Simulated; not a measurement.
# Magnetic state of NiC2S2N2 from several starts, part 2 of 2

Does NiC2S2N2 prefer parallel or opposed moments?

Plane-wave spin-polarised DFT; first run at PBEsol with U = 6 eV on Ni d; each input names its own settings.

So far, largest site moment (μB): step 2 (start 1: ferro +) 1.51; step 3 (run 2 (antiferro q=(0,1/2,0) +−)) 1.50; step 4 (start 3: antiferro q=(0,1/2,1/2) +−) 1.50.

### 5. Order 4, typed as antiferro q=(0,0,1/2) +−

Level of this step: PBEsol with U = 6 eV on Ni d; plane-wave spin-polarised DFT, collinear, default PAW files, self-consistent single point.

The shells start from the occupation matrices of the lowest run so far, in the hope that the orders share one orbital state.

The cell is doubled to 14 atoms to hold this order.

This run holds the same structure in another cell (b 11.113 → 5.556 Å, c 7.026 → 12.325 Å, α 57.2 → 106.5°, β 68.1 → 106.5°).

Input file input.yaml:

```yaml
crystal:
  lattice:
    - [5.2535, -1.809445, 0.0]
    - [5.2535, 1.809445, 0.0]
    - [-3.7080573696, 0.0, 11.7540172514]
  atoms:
    - { symbol: Ni, position: [0.0, 0.0, 0.0], spin: 2.0 }
    - { symbol: Ni, position: [0.0, 0.0, 0.5], spin: -2.0 }
    - { symbol: C, position: [0.7633, 0.7633, 0.1043] }
    - { symbol: C, position: [0.7633, 0.7633, 0.6043] }
    - { symbol: C, position: [0.2367, 0.2367, 0.3957] }
    - { symbol: C, position: [0.2367, 0.2367, 0.8957] }
    - { symbol: S, position: [0.6222, 0.6222, 0.12715] }
    - { symbol: S, position: [0.6222, 0.6222, 0.62715] }
    - { symbol: S, position: [0.3778, 0.3778, 0.37285] }
    - { symbol: S, position: [0.3778, 0.3778, 0.87285] }
    - { symbol: "N", position: [0.8675, 0.8675, 0.08495] }
    - { symbol: "N", position: [0.8675, 0.8675, 0.58495] }
    - { symbol: "N", position: [0.1325, 0.1325, 0.41505] }
    - { symbol: "N", position: [0.1325, 0.1325, 0.91505] }
magnetization:
  spin_polarized: true
kpoints:
  mp_grid: { grid: [10, 10, 3] }
hamiltonian:
  xc: pbesol
  hubbard:
    occupation_matrices:
      a0_more:
        matrix:
          - [0.9933, 0.0007, 0.0, 0.0038, 0.0]
          - [0.0007, 0.9927, 0.0, -0.0032, 0.0]
          - [0.0, 0.0, 0.9923, 0.0, -0.002]
          - [0.0038, -0.0032, 0.0, 0.9891, 0.0]
          - [0.0, 0.0, -0.002, 0.0, 0.9921]
      a0_less:
        matrix:
          - [0.9842, 0.0451, 0.0, 0.0405, 0.0]
          - [0.0451, 0.5304, 0.0, -0.3659, 0.0]
          - [0.0, 0.0, 0.4691, 0.0, 0.3168]
          - [0.0405, -0.3659, 0.0, 0.6968, 0.0]
          - [0.0, 0.0, 0.3168, 0.0, 0.7877]
    sites:
      - { site: 0, l: d, u_eff: 6.0, starting_ns: [{ spin: up, occupation_matrix: a0_more }, { spin: down, occupation_matrix: a0_less }] }
      - { site: 1, l: d, u_eff: 6.0, starting_ns: [{ spin: up, occupation_matrix: a0_less }, { spin: down, occupation_matrix: a0_more }] }
    projectors: ortho-atomic
scf:
  occupations: { method: fermi_dirac, width: 0.1 }
  lower_state_search: "off"
checkpoint:
  write: ground.run
  compress: false
  write_wavefunctions: false
  write_every: 100000
```

Started as:

```bash
$ dft run input.yaml --threads 4 --pin off --max-ram 15360MiB --backend cpu --events-out ev --progress --plain --runs-dir out
```

Numbers of over 12 decimals in the logs are rounded to 6 here.

The program printed:

```text
[...]
Crystal: 14 atoms, lattice volume = 223.465 Å³
Basis set: ecut = 420 eV, 4363 PW (Γ)
Bands: 64, of which v1, the nominal top of the filled ones, is band 48 counted from 1 (47 counted from 0)
Symmetry: 4 space group operations
[...]
k-points: 86 of 300
[...]
Starting moments: Σ|m| = 4 μB on 2 of 14 sites
[...]
Free energy (F): -17643.019400 eV
[...]
Internal energy: -17643.019131 eV  (E = F + TS)
E sigma→0 (E₀):  -17643.019266 eV
Entropy (-TS):   -0.000269 eV (-0.019 meV/atom)
Fermi energy:    4.670090 eV
[...]
--- Specified on-site occupations, and those of the state reported ---
  electrons in the specified blocks: 16.8554 specified, 16.8580 found
[...]
Occupation matrices written to <dir>
[key lines of the parts left out:]
SCF converged after 25 iterations
Magnetization: 0.0000 μB (48.0000 up, 48.0000 down)
```

Wall time 67 s (4 threads of Arm Neoverse V1, shared host); peak memory 2.1 GiB.

The run ends antiferromagnetic, with moments up to 1.50 μB, 0.330 meV an atom below the first run in free energy.

### 6. Start 5: antiferro q=(1/2,1/2,0) +−

The shells start from the occupation matrices of the lowest run so far, in the hope that the orders share one orbital state.

The cell is doubled to 14 atoms to hold this order.

This run holds the same structure in another cell (a 5.556 → 11.113 Å, b 5.556 → 10.507 Å, c 12.325 → 6.163 Å, α 106.5 → 107.5°, γ 38.0 → 19.0°).

Input file input.yaml:

```yaml
crystal:
  lattice:
    - [10.507, -3.61889, 0.0]
    - [10.507, 0.0, 0.0]
    - [-1.8540286848, 0.0, 5.8770086257]
  atoms:
    - { symbol: Ni, position: [0.0, 0.0, 0.0], spin: 2.0 }
    - { symbol: Ni, position: [0.5, 0.0, 0.0], spin: -2.0 }
    - { symbol: C, position: [0.0, 0.7633, 0.2086] }
    - { symbol: C, position: [0.5, 0.7633, 0.2086] }
    - { symbol: C, position: [0.0, 0.2367, 0.7914] }
    - { symbol: C, position: [0.5, 0.2367, 0.7914] }
    - { symbol: S, position: [0.0, 0.6222, 0.2543] }
    - { symbol: S, position: [0.5, 0.6222, 0.2543] }
    - { symbol: S, position: [0.0, 0.3778, 0.7457] }
    - { symbol: S, position: [0.5, 0.3778, 0.7457] }
    - { symbol: "N", position: [0.0, 0.8675, 0.1699] }
    - { symbol: "N", position: [0.5, 0.8675, 0.1699] }
    - { symbol: "N", position: [0.0, 0.1325, 0.8301] }
    - { symbol: "N", position: [0.5, 0.1325, 0.8301] }
magnetization:
  spin_polarized: true
kpoints:
  mp_grid: { grid: [5, 10, 6] }
hamiltonian:
  xc: pbesol
  hubbard:
    occupation_matrices:
      a0_more:
        matrix:
          - [0.9932, 0.0007, 0.0, 0.0038, 0.0]
          - [0.0007, 0.9927, 0.0, -0.0033, 0.0]
          - [0.0, 0.0, 0.9923, 0.0, -0.0019]
          - [0.0038, -0.0033, 0.0, 0.9891, 0.0]
          - [0.0, 0.0, -0.0019, 0.0, 0.992]
      a0_less:
        matrix:
          - [0.9842, 0.045, 0.0, 0.0404, 0.0]
          - [0.045, 0.5303, 0.0, -0.3659, 0.0]
          - [0.0, 0.0, 0.4705, 0.0, 0.3162]
          - [0.0404, -0.3659, 0.0, 0.6968, 0.0]
          - [0.0, 0.0, 0.3162, 0.0, 0.788]
    sites:
      - { site: 0, l: d, u_eff: 6.0, starting_ns: [{ spin: up, occupation_matrix: a0_more }, { spin: down, occupation_matrix: a0_less }] }
      - { site: 1, l: d, u_eff: 6.0, starting_ns: [{ spin: up, occupation_matrix: a0_less }, { spin: down, occupation_matrix: a0_more }] }
    projectors: ortho-atomic
scf:
  occupations: { method: fermi_dirac, width: 0.1 }
  lower_state_search: "off"
checkpoint:
  write: ground.run
  compress: false
  write_wavefunctions: false
  write_every: 100000
```

The program printed:

```text
[...]
Free energy (F): -17643.016782 eV
[...]
Internal energy: -17643.016490 eV  (E = F + TS)
E sigma→0 (E₀):  -17643.016636 eV
Entropy (-TS):   -0.000292 eV (-0.021 meV/atom)
Fermi energy:    4.689624 eV
[...]
--- Specified on-site occupations, and those of the state reported ---
  electrons in the specified blocks: 16.8582 specified, 16.8570 found
[...]
Occupation matrices written to <dir>
[key lines of the parts left out:]
SCF converged after 28 iterations
Magnetization: -0.0000 μB (48.0000 up, 48.0000 down)
```

It took 2.6 min on 4 threads; peak memory 2.4 GiB; 9.9 min of CPU time.

The run ends antiferromagnetic, with moments up to 1.50 μB, 0.143 meV an atom below the first run in free energy.

### 7. Start 6: antiferro q=(1/2,1/2,1/2) +−

To compare like with like, the orbital state of the lowest run so far is carried over.

This order needs a doubled cell of 14 atoms.

This run holds the same structure in another cell (c 6.163 → 7.026 Å, α 107.5 → 61.1°, β 106.5 → 57.2°).

input.yaml, the sections that differ from step 6:

```yaml
crystal:
  lattice:
    - [10.507, -3.61889, 0.0]
    - [10.507, 0.0, 0.0]
    - [3.3994713152, -1.809445, 5.8770086257]
  atoms:
    - { symbol: Ni, position: [0.0, 0.0, 0.0], spin: 2.0 }
    - { symbol: Ni, position: [0.5, 0.0, 0.0], spin: -2.0 }
    - { symbol: C, position: [0.8957, 0.7633, 0.2086] }
    - { symbol: C, position: [0.3957, 0.7633, 0.2086] }
    - { symbol: C, position: [0.6043, 0.2367, 0.7914] }
    - { symbol: C, position: [0.1043, 0.2367, 0.7914] }
    - { symbol: S, position: [0.87285, 0.6222, 0.2543] }
    - { symbol: S, position: [0.37285, 0.6222, 0.2543] }
    - { symbol: S, position: [0.62715, 0.3778, 0.7457] }
    - { symbol: S, position: [0.12715, 0.3778, 0.7457] }
    - { symbol: "N", position: [0.91505, 0.8675, 0.1699] }
    - { symbol: "N", position: [0.41505, 0.8675, 0.1699] }
    - { symbol: "N", position: [0.58495, 0.1325, 0.8301] }
    - { symbol: "N", position: [0.08495, 0.1325, 0.8301] }
kpoints:
  mp_grid: { grid: [9, 9, 9] }
# magnetization, hamiltonian, scf, checkpoint: as in step 6
```

The program printed:

```text
[...]
Crystal: 14 atoms, lattice volume = 223.465 Å³
Basis set: ecut = 420 eV, 4359 PW (Γ), FFT grids on a1−a2, a1−a3, a3
Bands: 64, of which v1, the nominal top of the filled ones, is band 48 counted from 1 (47 counted from 0)
Symmetry: 4 space group operations
[...]
k-points: 205 of 729
[...]
Starting moments: Σ|m| = 4 μB on 2 of 14 sites
[...]
Free energy (F): -17643.012301 eV
[...]
Internal energy: -17643.011983 eV  (E = F + TS)
E sigma→0 (E₀):  -17643.012142 eV
Entropy (-TS):   -0.000318 eV (-0.023 meV/atom)
Fermi energy:    4.683215 eV
[...]
--- Specified on-site occupations, and those of the state reported ---
  electrons in the specified blocks: 16.8582 specified, 16.8545 found
[...]
Occupation matrices written to <dir>
[key lines of the parts left out:]
SCF converged after 25 iterations
Magnetization: 0.0000 μB (48.0000 up, 48.0000 down)
```

Elapsed: 2.1 min, on 4 threads; peak memory 4 GiB.

The run ends antiferromagnetic, with moments up to 1.50 μB, 0.177 meV an atom above the first run in free energy.

### 8. Order 7, typed as ferro +

An open shell under U can end in several orbital states, so this order is run again from the occupation matrices of the lowest run so far.

Input file input.yaml:

```yaml
crystal:
  lattice:
    - [5.2535, -1.809445, 0.0]
    - [5.2535, 1.809445, 0.0]
    - [-1.8540286848, 0.0, 5.8770086257]
  atoms:
    - { symbol: Ni, position: [0.0, 0.0, 0.0], spin: 2.0 }
    - { symbol: C, position: [0.7633, 0.7633, 0.2086] }
    - { symbol: C, position: [0.2367, 0.2367, 0.7914] }
    - { symbol: S, position: [0.6222, 0.6222, 0.2543] }
    - { symbol: S, position: [0.3778, 0.3778, 0.7457] }
    - { symbol: "N", position: [0.8675, 0.8675, 0.1699] }
    - { symbol: "N", position: [0.1325, 0.1325, 0.8301] }
magnetization:
  spin_polarized: true
kpoints:
  mp_grid: { grid: [10, 10, 6] }
hamiltonian:
  xc: pbesol
  hubbard:
    occupation_matrices:
      a0_more:
        matrix:
          - [0.9932, 0.0007, 0.0, 0.0038, 0.0]
          - [0.0007, 0.9927, 0.0, -0.0033, 0.0]
          - [0.0, 0.0, 0.9923, 0.0, -0.0019]
          - [0.0038, -0.0033, 0.0, 0.9891, 0.0]
          - [0.0, 0.0, -0.0019, 0.0, 0.992]
      a0_less:
        matrix:
          - [0.9842, 0.045, 0.0, 0.0404, 0.0]
          - [0.045, 0.5303, 0.0, -0.3659, 0.0]
          - [0.0, 0.0, 0.4705, 0.0, 0.3162]
          - [0.0404, -0.3659, 0.0, 0.6968, 0.0]
          - [0.0, 0.0, 0.3162, 0.0, 0.788]
    sites:
      - { site: 0, l: d, u_eff: 6.0, starting_ns: [{ spin: up, occupation_matrix: a0_more }, { spin: down, occupation_matrix: a0_less }] }
    projectors: ortho-atomic
scf:
  occupations: { method: fermi_dirac, width: 0.1 }
  lower_state_search: "off"
checkpoint:
  write: ground.run
  compress: false
  write_wavefunctions: false
  write_every: 100000
```

The program printed:

```text
[...]
Crystal: 7 atoms, lattice volume = 111.733 Å³
Basis set: ecut = 420 eV, 2179 PW (Γ)
Bands: 32, of which v1, the nominal top of the filled ones, is band 24 counted from 1 (23 counted from 0)
Symmetry: 4 space group operations
[...]
k-points: 172 of 600
[...]
Starting moments: Σ|m| = 2 μB on 1 of 7 sites
[...]
Free energy (F): -8821.507389 eV
[...]
Internal energy: -8821.507240 eV  (E = F + TS)
E sigma→0 (E₀):  -8821.507314 eV
Entropy (-TS):   -0.000148 eV (-0.021 meV/atom)
Fermi energy:    4.664884 eV
[...]
--- Specified on-site occupations, and those of the state reported ---
  electrons in the specified blocks: 8.4291 specified, 8.4276 found
[...]
Occupation matrices written to <dir>
[key lines of the parts left out:]
SCF converged after 23 iterations
Magnetization: 1.9999 μB (24.9999 up, 23.0001 down)
```

Run time: 40 s. Hardware: 4 threads; peak memory 1.3 GiB.

The run ends ferromagnetic, with moments up to 1.51 μB.

It ends on the same state as the earlier run of this order.

### 9. Run 8 (antiferro q=(0,1/2,0) +−)

An open shell under U can end in several orbital states, so this order is run again from the occupation matrices of the lowest run so far.

Input file input.yaml:

```yaml
crystal:
  lattice:
    - [5.2535, -1.809445, 0.0]
    - [10.507, 3.61889, 0.0]
    - [-1.8540286848, 0.0, 5.8770086257]
  atoms:
    - { symbol: Ni, position: [0.0, 0.0, 0.0], spin: 2.0 }
    - { symbol: Ni, position: [0.0, 0.5, 0.0], spin: -2.0 }
    - { symbol: C, position: [0.7633, 0.38165, 0.2086] }
    - { symbol: C, position: [0.7633, 0.88165, 0.2086] }
    - { symbol: C, position: [0.2367, 0.11835, 0.7914] }
    - { symbol: C, position: [0.2367, 0.61835, 0.7914] }
    - { symbol: S, position: [0.6222, 0.3111, 0.2543] }
    - { symbol: S, position: [0.6222, 0.8111, 0.2543] }
    - { symbol: S, position: [0.3778, 0.1889, 0.7457] }
    - { symbol: S, position: [0.3778, 0.6889, 0.7457] }
    - { symbol: "N", position: [0.8675, 0.43375, 0.1699] }
    - { symbol: "N", position: [0.8675, 0.93375, 0.1699] }
    - { symbol: "N", position: [0.1325, 0.06625, 0.8301] }
    - { symbol: "N", position: [0.1325, 0.56625, 0.8301] }
magnetization:
  spin_polarized: true
kpoints:
  mp_grid: { grid: [10, 5, 6] }
hamiltonian:
  xc: pbesol
  hubbard:
    occupation_matrices:
      a0_more:
        matrix:
          - [0.9932, 0.0007, 0.0, 0.0038, 0.0]
          - [0.0007, 0.9927, 0.0, -0.0033, 0.0]
          - [0.0, 0.0, 0.9923, 0.0, -0.0019]
          - [0.0038, -0.0033, 0.0, 0.9891, 0.0]
          - [0.0, 0.0, -0.0019, 0.0, 0.992]
      a0_less:
        matrix:
          - [0.9842, 0.045, 0.0, 0.0404, 0.0]
          - [0.045, 0.5303, 0.0, -0.3659, 0.0]
          - [0.0, 0.0, 0.4705, 0.0, 0.3162]
          - [0.0404, -0.3659, 0.0, 0.6968, 0.0]
          - [0.0, 0.0, 0.3162, 0.0, 0.788]
    sites:
      - { site: 0, l: d, u_eff: 6.0, starting_ns: [{ spin: up, occupation_matrix: a0_more }, { spin: down, occupation_matrix: a0_less }] }
      - { site: 1, l: d, u_eff: 6.0, starting_ns: [{ spin: up, occupation_matrix: a0_less }, { spin: down, occupation_matrix: a0_more }] }
    projectors: ortho-atomic
scf:
  occupations: { method: fermi_dirac, width: 0.1 }
  lower_state_search: "off"
checkpoint:
  write: ground.run
  compress: false
  write_wavefunctions: false
  write_every: 100000
```

The program printed:

```text
[...]
Crystal: 14 atoms, lattice volume = 223.465 Å³
Basis set: ecut = 420 eV, 4375 PW (Γ)
Bands: 64, of which v1, the nominal top of the filled ones, is band 48 counted from 1 (47 counted from 0)
Symmetry: 2 space group operations
[...]
k-points: 152 of 300
[...]
Starting moments: Σ|m| = 4 μB on 2 of 14 sites
[...]
Free energy (F): -17642.998320 eV
[...]
Internal energy: -17642.998060 eV  (E = F + TS)
E sigma→0 (E₀):  -17642.998190 eV
Entropy (-TS):   -0.000260 eV (-0.019 meV/atom)
Fermi energy:    4.653243 eV
[...]
--- Specified on-site occupations, and those of the state reported ---
  electrons in the specified blocks: 16.8582 specified, 16.8482 found
[...]
Occupation matrices written to <dir>
[key lines of the parts left out:]
SCF converged after 27 iterations
Magnetization: 0.0000 μB (48.0000 up, 48.0000 down)
```

It took 3.2 min on 4 threads; peak memory 3.4 GiB; 13 min of CPU time.

The run ends antiferromagnetic, with moments up to 1.50 μB, 1.18 meV an atom above the first run in free energy.

It ends on the same state as the earlier run of this order.

### 10. Start 9: antiferro q=(0,1/2,1/2) +−

The same order again, its shells started from the orbital state of the lowest run.

input.yaml, the sections that differ from step 9:

```yaml
crystal:
  lattice:
    - [5.2535, -1.809445, 0.0]
    - [10.507, 3.61889, 0.0]
    - [3.3994713152, 1.809445, 5.8770086257]
  atoms:
    - { symbol: Ni, position: [0.0, 0.0, 0.0], spin: 2.0 }
    - { symbol: Ni, position: [0.0, 0.5, 0.0], spin: -2.0 }
    - { symbol: C, position: [0.7633, 0.27735, 0.2086] }
    - { symbol: C, position: [0.7633, 0.77735, 0.2086] }
    - { symbol: C, position: [0.2367, 0.72265, 0.7914] }
    - { symbol: C, position: [0.2367, 0.22265, 0.7914] }
    - { symbol: S, position: [0.6222, 0.18395, 0.2543] }
    - { symbol: S, position: [0.6222, 0.68395, 0.2543] }
    - { symbol: S, position: [0.3778, 0.81605, 0.7457] }
    - { symbol: S, position: [0.3778, 0.31605, 0.7457] }
    - { symbol: "N", position: [0.8675, 0.3488, 0.1699] }
    - { symbol: "N", position: [0.8675, 0.8488, 0.1699] }
    - { symbol: "N", position: [0.1325, 0.6512, 0.8301] }
    - { symbol: "N", position: [0.1325, 0.1512, 0.8301] }
kpoints:
  mp_grid: { grid: [9, 5, 5] }
# magnetization, hamiltonian, scf, checkpoint: as in step 9
```

The program printed:

```text
[...]
Crystal: 14 atoms, lattice volume = 223.465 Å³
Basis set: ecut = 420 eV, 4357 PW (Γ)
Bands: 64, of which v1, the nominal top of the filled ones, is band 48 counted from 1 (47 counted from 0)
Symmetry: 2 space group operations
[...]
k-points: 113 of 225
[...]
Starting moments: Σ|m| = 4 μB on 2 of 14 sites
[...]
Free energy (F): -17642.998136 eV
[...]
Internal energy: -17642.997872 eV  (E = F + TS)
E sigma→0 (E₀):  -17642.998004 eV
Entropy (-TS):   -0.000263 eV (-0.019 meV/atom)
Fermi energy:    4.654902 eV
[...]
--- Specified on-site occupations, and those of the state reported ---
  electrons in the specified blocks: 16.8582 specified, 16.8481 found
[...]
Occupation matrices written to <dir>
[key lines of the parts left out:]
SCF converged after 27 iterations
Magnetization: 0.0000 μB (48.0000 up, 48.0000 down)
```

Wall time 2.7 min (4 threads); peak memory 2.8 GiB; 11 min of CPU time.

The run ends antiferromagnetic, with moments up to 1.50 μB, 1.19 meV an atom above the first run in free energy.

It ends on the same state as the earlier run of this order.

### 11. Ranking

Lowest of the starts tried; no proof of the ground state. Ranking, by row:

| typed order | final state | order kept | energy over the lowest (meV an atom) | energy (meV a magnetic atom) | largest moment (μB) | net moment (μB a cell) | atoms |
| --- | --- | --- | --- | --- | --- | --- | --- |
| antiferro q=(0,0,1/2) +- | antiferromagnetic | yes | 0 | 0 | 1.505 | 0 | 14 |
| antiferro q=(1/2,1/2,0) +- | antiferromagnetic | yes | 0.187 | 1.309 | 1.496 | 0 | 14 |
| ferro + | ferromagnetic | yes | 0.33 | 2.311 | 1.506 | 2 | 7 |
| antiferro q=(1/2,1/2,1/2) +- | antiferromagnetic | yes | 0.507 | 3.549 | 1.498 | 0 | 14 |
| antiferro q=(0,1/2,0) +- | antiferromagnetic | yes | 1.506 | 10.54 | 1.504 | 0 | 14 |
| antiferro q=(0,1/2,1/2) +- | antiferromagnetic | yes | 1.519 | 10.63 | 1.504 | 0 | 14 |

### 12. Results

```json
{
 "lowest state found": "antiferromagnetic (typed antiferro q=(0,0,1/2) +−)",
 "largest site moment in that state": "1.50 μB",
 "net moment a cell in that state": "0 μB",
 "next state": "antiferromagnetic, 1.31 meV a magnetic atom higher"
}
```

Of the runs that finished, the antiferromagnetic state from the start «antiferro q=(0,0,1/2) +−» lies lowest, with moments up to 1.50 μB, 1.3 meV a magnetic atom below the next, another antiferromagnetic state. The two lowest states lie so close that the mesh, the functional or spin–orbit coupling could swap them. The moments on Ni change by no more than 1 % between the orders, so they keep their size.

To bear in mind: The k meshes of the cells are not all equivalent, which blurs small differences. Only 6 distinct collinear end states were compared; further patterns, canted and longer-period orders are not in the ranking. The cell is a database entry; whether it is the phase that this substance takes at low temperature was not checked, so the results belong to this structure alone. The program's own search for lower states was off in the run that this rests on.

[Logs and program files are shortened in this print: banners, set-up blocks, solver, clock and traceback lines can be left out without a mark of their own.]

[Logs are printed without paths, hosts, clocks, repeated set-up lines and the standing remarks that a program may print on its own settings, such as how far it seeks lower states.]

[Hosts, paths, dates, database ids (printed as entryN), source tags and the programs' standing remarks are cut or masked in the printed files.]

[Where a cell is said to come from a database of computed structures, the database is the Materials Project.]
